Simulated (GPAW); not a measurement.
## Cost against accuracy in the optics of KZnF3

Aim: to see which settings the spectrum of KZnF3 depends on, and what each costs.

Program: GPAW 26.7.0. Level of theory: DFT, RPBE, plane-wave PAW (GPAW data sets), scalar-relativistic, RPA, optical limit. Results are calculated unless marked as measured.

## Step 1: The starting structure

The structure is cubic, space group Pm-3m (No. 221). The conventional cell has a = 4.050 Å, b = 4.050 Å, c = 4.050 Å, α = 90.00°, β = 90.00°, γ = 90.00°. Zn has 6 F at 2.02 Å nearest. Nearest to K lie 12 F at 2.86 Å. Nearest to F lie 2 Zn at 2.02 Å and 4 K at 2.86 Å. Farther neighbours and most contacts between anions are not listed.

## Step 2: Ground state

The self-consistent density comes first; it also tells whether there is a gap, which decides the occupations and the need for a Drude term.

This step: DFT, RPBE, plane-wave PAW (GPAW data sets), scalar-relativistic, ground state (GPAW 26.7.0).

gs.py reads:

```python
from ase import Atoms
from ase.dft.bandgap import bandgap
from gpaw import GPAW, PW, FermiDirac

atoms = Atoms(['Zn', 'K', 'F', 'F', 'F'],
              cell=[[4.05000000, 0.00000000, 0.00000000],
                    [0.00000000, 4.05000000, 0.00000000],
                    [0.00000000, 0.00000000, 4.05000000]],
              scaled_positions=[[0.50000000, 0.50000000, 0.50000000],
                                [0.00000000, 0.00000000, 0.00000000],
                                [0.50000000, 0.00000000, 0.50000000],
                                [0.00000000, 0.50000000, 0.50000000],
                                [0.50000000, 0.50000000, 0.00000000]],
              pbc=[True, True, True])
atoms.calc = GPAW(mode=PW(500), xc='RPBE', kpts={'size': (6, 6, 6), 'gamma': True},
                  occupations=FermiDirac(0.05), maxiter=150, txt='gs.txt')
print('energy (eV)', atoms.get_potential_energy())
print('Fermi level (eV)', atoms.calc.get_fermi_level())
print('valence electrons', atoms.calc.get_number_of_electrons())
print('gap (eV)', bandgap(atoms.calc, output=None)[0])
print('direct gap (eV)', bandgap(atoms.calc, direct=True, output=None)[0])
atoms.calc.write('gs.gpw')
```

The run is started by

```bash
$ OMP_NUM_THREADS=1 python gs.py
```

Numbers of over 12 decimals in the logs are rounded to 6 here.

Log:

```text
__  _  _
 | _ |_)|_||  |
 |__||  | ||/\| - 26.7.0

Versions:
  Python: 3.12.14
  ASE:    3.29.0
  Numpy:  2.5.5
  Scipy:  1.18.1
  Libxc:  7.0.0

Input parameters:
  mode=PW(ecut=500.0),
  kpts=MonkhorstPack(size=(6, 6, 6), gamma=True),
  maxiter=150,
  occupations=Occupations(name='fermi-dirac', width=0.05, fixmagmom=False),
  xc=XC(name='RPBE')

Diagonalizing LCAO Hamiltonian
Converting LCAO to pw mode
   .---------.
[...]
|         24 |        11.717 |     0.000 |
|         25 |        13.075 |     0.000 |

Gap: 4.007 eV
Transition (v -> c):
  (s=0, k=19, n=20, [0.50, 0.50, 0.50]) -> (s=0, k=0, n=21, [0.00, 0.00, 0.00])
Direct/indirect transitions are different
Direct gap: 5.857 eV
Transition at: (s=0, k=0, n=20, [0.00, 0.00, 0.00])

--- standard output ---
energy (eV) -18.644239
Fermi level (eV) 3.936296
valence electrons 42.0
gap (eV) 4.007101
direct gap (eV) 5.857372
[key lines of the parts left out:]
Converged in 11 steps
Free energy:     -18.644239
dipole moment: (-26.893406, -26.893406, -26.893406)  # |e|*Ang
```

It took 16 s on 1 thread of Arm Neoverse V2, shared host; peak memory 0.16 GiB.

Numbers from this step:

| Quantity | Value |
| --- | --- |
| energy | -18.64 eV |
| Fermi energy | 3.936 eV |
| gap on the k-mesh | 4.007 eV |
| direct gap on the mesh | 5.857 eV |
| electrons | 42 |

There is a gap, 4.01 eV on this mesh (points off the mesh can give less), so no carriers' term is needed.

## Step 3: Bands for the response

At the fixed density, many empty bands are solved on the mesh of the response, since the spectrum sums over them.

This step: DFT, RPBE, plane-wave PAW (GPAW data sets), scalar-relativistic, bands at fixed density (GPAW 26.7.0).

nscf.py reads:

```python
from ase.dft.bandgap import bandgap
from gpaw import GPAW, FermiDirac

calc = GPAW('gs.gpw').fixed_density(kpts={'size': (6, 6, 6), 'gamma': True}, nbands=51, convergence={'bands': 45},
                                    occupations=FermiDirac(0.001), txt='nscf.txt')
print('gap (eV)', bandgap(calc, output=None)[0])
print('direct gap (eV)', bandgap(calc, direct=True, output=None)[0])
print('top band over the Fermi level (eV)', min(calc.get_eigenvalues(kpt=k)[44] for k in range(len(calc.get_ibz_k_points()))) - calc.get_fermi_level())
calc.write('full.gpw', mode='all')
```

The run is started by

```bash
$ OMP_NUM_THREADS=1 python nscf.py
```

Log:

```text
Diagonalizing LCAO Hamiltonian
Converting LCAO to pw mode
convergence criteria:
- Maximum integral of absolute [eigenst]ate change: 4e-08 eV^2 / valence electron
maximum number of iterations: 150

SCF iterations
|iter     |      energy | eigst |  dens |
|iter:   1||             | +3.63 |       |
|iter:   2||             | +2.48 |       |
|iter:   3||             | +1.92 |       |
[...]
|iter:  16||             | -7.11 |       |
|iter:  17||             | -7.28 |       |
|iter:  18||             | -7.43c|       |
SCF steps: 18
  __  _  _
 | _ |_)|_||  |
 |__||  | ||/\| - 26.7.0

Versions:
  Python: 3.12.14
  ASE:    3.29.0
  Numpy:  2.5.5
  Scipy:  1.18.1
  Libxc:  7.0.0

Input parameters:
  mode=PW(ecut=500.0),
  convergence={'bands': 45},
  gpts=array([21, 21, 21]),
  kpts=MonkhorstPack(size=(6, 6, 6), gamma=True),
  maxiter=150,
  nbands=51,
  occupations=Occupations(name='fermi-dirac', width=0.001, fixmagmom=False),
  parallel={},
  xc=XC(name='RPBE')

--- standard output ---
gap (eV) 4.007101
direct gap (eV) 5.857372
top band over the Fermi level (eV) 25.040999
```

The job ended after 39 s (1 thread; peak memory 0.19 GiB).

## Step 4: Dielectric function, RPA

Local fields let the induced charge screen the field inside the cell, which as a rule lowers ε, most along directions where the density is uneven.

This step: DFT, RPBE, plane-wave PAW (GPAW data sets), scalar-relativistic, RPA, optical limit (GPAW 26.7.0).

df.py reads:

```python
from gpaw.response.df import DielectricFunction

df = DielectricFunction('full.gpw', frequencies={'type': 'nonlinear', 'domega0': 0.03, 'omega2': 8},
                        ecut=50,
                        eta=0.15,
                        nbands=45,
                        txt='df.txt')
for direction in ['x']:
    df.get_dielectric_function(xc='RPA', direction=direction, filename=f'df_{direction}.csv')
```

The run is started by

```bash
$ OMP_NUM_THREADS=1 python df.py
```

Log:

```text
Using integrator: PointIntegrator
NonLinearFrequencyDescriptor(from 0.000 to 57.539 eV, 483 points)
Nonperiodic BCs:  [False False False]
Using integrator: PointIntegrator
NonLinearFrequencyDescriptor(from 0.000 to 57.539 eV, 483 points)
Nonperiodic BCs:  [False False False]

Calculating chi0 body with:
    Ground state adapter containing:
    Number of spins: 1
    Number of kpoints: 216
    Number of irreducible kpoints: 20
    Number of completely occupied states: 21
    Number of partially occupied states: 21

    Linear response parametrization:
    q_c: [0.0, 0.0, 0.0]
[...]
Calculating chi0 optical extensions with:
    Ground state adapter containing:
    Number of spins: 1
    Number of kpoints: 216
    Number of irreducible kpoints: 20
    Number of completely occupied states: 21
    Number of partially occupied states: 21

    Linear response parametrization:
    Number of frequency points: 483
    Planewave cutoff: 50.0
    Number of bands: 45
    Number of planewaves: 57
    Broadening (eta): 0.15
Integrating chi0 head and wings.

Symmetries of q_c:
    Direct symmetries (Uq -> q): 48
    Indirect symmetries (TUq -> q): 0
In total 48 allowed symmetries.

20 groups of equivalent kpoints. 90.740741% reduction.

Integral kind: spectral function wings
```

Run time: 6.8 s. Hardware: 1 thread; peak memory 0.32 GiB.

Numbers from this step:

| Item | Value |
| --- | --- |
| electronic dielectric constant ε∞, mean over x, y and z (by symmetry where fewer were run) | 2.181 |

The Im ε, E ∥ x has structure finer than the step of the table below, so its rows give means over 0.5 eV, whole bins alone (the curve runs from 0 to 19.9 eV). Peaks (eV: height): 6.44: 1.04, 7.97: 1.55, 8.77: 1.23, 11.25: 1.60, 13.17: 1.73, 15.63: 1.62, 16.75: 1.48.

Sum at mesh points, not converged in k; values under the direct gap are tails of Lorentzian lines. The Im ε, E ∥ x by photon energy; means over each step:

```
photon energy (eV)  Im ε, E ∥ x
               0.5      0.00141
               1.0      0.00287
               1.5      0.00447
               2.0      0.00627
               2.5      0.00841
               3.0       0.0111
               3.5       0.0146
               4.0       0.0196
               4.5       0.0276
               5.0       0.0430
               5.5       0.0969
               6.0        0.306
               6.5        0.848
               7.0        0.940
               7.5         1.29
               8.0         1.41
               8.5         1.11
               9.0         1.04
               9.5        0.973
              10.0        0.971
              10.5         1.03
              11.0         1.41
              11.5         1.51
              12.0         1.05
              12.5        0.872
              13.0         1.51
              13.5         1.52
              14.0         1.24
              14.5         1.10
              15.0         1.39
              15.5         1.58
              16.0         1.31
              16.5         1.29
              17.0         1.32
              17.5         1.03
              18.0        0.911
              18.5        0.918
              19.0        0.827
              19.5        0.775
```

## Step 5: Coarser mesh, 4×4×4

The spectrum is a sum over the zone, so the mesh is the first thing to converge.

This step: DFT, RPBE, plane-wave PAW (GPAW data sets), scalar-relativistic, bands at fixed density (GPAW 26.7.0).

Edit nscf.py of step 3 so:

```diff
@@ -3,3 +3,3 @@
 
-calc = GPAW('gs.gpw').fixed_density(kpts={'size': (6, 6, 6), 'gamma': True}, nbands=51, convergence={'bands': 45},
+calc = GPAW('gs.gpw').fixed_density(kpts={'size': (4, 4, 4), 'gamma': True}, nbands=51, convergence={'bands': 45},
                                     occupations=FermiDirac(0.001), txt='nscf.txt')
```

The run is started by

```bash
$ OMP_NUM_THREADS=1 python nscf.py
```

Log:

```text
Diagonalizing LCAO Hamiltonian
Converting LCAO to pw mode
convergence criteria:
- Maximum integral of absolute [eigenst]ate change: 4e-08 eV^2 / valence electron
maximum number of iterations: 150

SCF iterations
|iter     |      energy | eigst |  dens |
|iter:   1||             | +3.65 |       |
|iter:   2||             | +2.50 |       |
|iter:   3||             | +1.85 |       |
[...]
|iter:  19||             | -7.06 |       |
|iter:  20||             | -7.29 |       |
|iter:  21||             | -7.52c|       |
SCF steps: 21
  __  _  _
 | _ |_)|_||  |
 |__||  | ||/\| - 26.7.0

Versions:
  Python: 3.12.14
  ASE:    3.29.0
  Numpy:  2.5.5
  Scipy:  1.18.1
  Libxc:  7.0.0

Input parameters:
  mode=PW(ecut=500.0),
  convergence={'bands': 45},
  gpts=array([21, 21, 21]),
  kpts=MonkhorstPack(size=(4, 4, 4), gamma=True),
  maxiter=150,
  nbands=51,
  occupations=Occupations(name='fermi-dirac', width=0.001, fixmagmom=False),
  parallel={},
  xc=XC(name='RPBE')

--- standard output ---
gap (eV) 4.007101
direct gap (eV) 5.857372
top band over the Fermi level (eV) 25.482840
```

Run time: 22 s. Hardware: 1 thread; peak memory 0.17 GiB.

Against step 3 (now k-mesh 4×4×4), the gap on the k-mesh stays at 4.01 eV.

## Step 6: Dielectric function on the coarser mesh, 4×4×4

This step: DFT, RPBE, plane-wave PAW (GPAW data sets), scalar-relativistic, RPA, optical limit (GPAW 26.7.0).

df.py is that of step 4.

The run is started by

```bash
$ OMP_NUM_THREADS=1 python df.py
```

Log:

```text
Using integrator: PointIntegrator
NonLinearFrequencyDescriptor(from 0.000 to 57.539 eV, 483 points)
Nonperiodic BCs:  [False False False]
Using integrator: PointIntegrator
NonLinearFrequencyDescriptor(from 0.000 to 57.539 eV, 483 points)
Nonperiodic BCs:  [False False False]

Calculating chi0 body with:
    Ground state adapter containing:
    Number of spins: 1
    Number of kpoints: 64
    Number of irreducible kpoints: 10
    Number of completely occupied states: 21
    Number of partially occupied states: 21

    Linear response parametrization:
    q_c: [0.0, 0.0, 0.0]
[...]
Calculating chi0 optical extensions with:
    Ground state adapter containing:
    Number of spins: 1
    Number of kpoints: 64
    Number of irreducible kpoints: 10
    Number of completely occupied states: 21
    Number of partially occupied states: 21

    Linear response parametrization:
    Number of frequency points: 483
    Planewave cutoff: 50.0
    Number of bands: 45
    Number of planewaves: 57
    Broadening (eta): 0.15
Integrating chi0 head and wings.

Symmetries of q_c:
    Direct symmetries (Uq -> q): 48
    Indirect symmetries (TUq -> q): 0
In total 48 allowed symmetries.

10 groups of equivalent kpoints. 84.375% reduction.

Integral kind: spectral function wings
```

It took 4.7 s on 1 thread; peak memory 0.32 GiB.

Read-outs, printed or worked out from the files:

- electronic dielectric constant ε∞, mean over x, y and z (by symmetry where fewer were run): 2.182

The sum runs over mesh points 0.39 Å⁻¹ apart with no interpolation, so peaks are partly noise of the mesh and static values carry its error.

The Im ε has structure finer than the step of the table below, so its rows give means over 1 eV, whole bins alone (the curve runs from 0 to 19.9 eV). Peaks (eV: height): base run 6.4: 1.04, 8.0: 1.55, 8.8: 1.23, 11.3: 1.60, 13.2: 1.73, 15.6: 1.62, 16.7: 1.48; dielectric function on the coarser mesh, 4×4×4 6.9: 2.16, 7.7: 1.82, 9.3: 1.44, 10.9: 1.74, 11.7: 1.48, 13.1: 1.85, 16.0: 1.56.

The runs together. The Im ε by photon energy; means over each step:

```
photon energy (eV)  base run  dielectric function on the coarser mesh, 4×4×4
                 1   0.00289                                         0.00290
                 2   0.00631                                         0.00633
                 3    0.0112                                          0.0112
                 4    0.0200                                          0.0203
                 5    0.0463                                          0.0522
                 6     0.409                                           0.276
                 7     0.988                                            1.16
                 8      1.29                                            1.18
                 9      1.05                                            1.17
                10     0.975                                           0.908
                11      1.37                                            1.35
                12      1.09                                            1.16
                13      1.38                                            1.39
                14      1.26                                            1.15
                15      1.37                                            1.42
                16      1.35                                            1.45
                17      1.26                                            1.18
                18     0.935                                           0.926
                19     0.846                                           0.785
```

ε∞ stays at 2.18, in 58 % of the base run's time with the bands' step included (this step alone took 4.7 s, against 6.8 s).

## Step 7: Outcome

| Item | Value |
| --- | --- |
| electronic dielectric constant ε∞, mean over x, y and z (by symmetry where fewer were run) (RPA) | 2.18 |

ε∞ changes by under 1 % in “dielectric function on the coarser mesh, 4×4×4”. On the mesh the gap is 4.01 eV and the least direct gap 5.86 eV, so on this mesh the band edges lie at different points. Excitons and phonon-assisted transitions are missing; RPBE gaps are as a rule too small, which pulls the onset down and ε∞ up. In this version of GPAW the matrix elements of the optical limit are incomplete, which can lower ε − 1 by up to a tenth where first-row anions or d states rule, and shift it by more in d metals. In the base run the sum runs over mesh points 0.26 Å⁻¹ apart with no interpolation, so peaks are partly noise of the mesh and static values carry its error.

[Machine, clock and banner lines and Python warnings are left out of the logs.]

[Logs are printed without paths, hosts, clocks, repeated set-up lines and the standing remarks that a program may print on its own settings, such as how far it seeks lower states.]

[Hosts, paths, dates, database ids (printed as entryN), source tags and the programs' standing remarks are cut or masked in the printed files.]
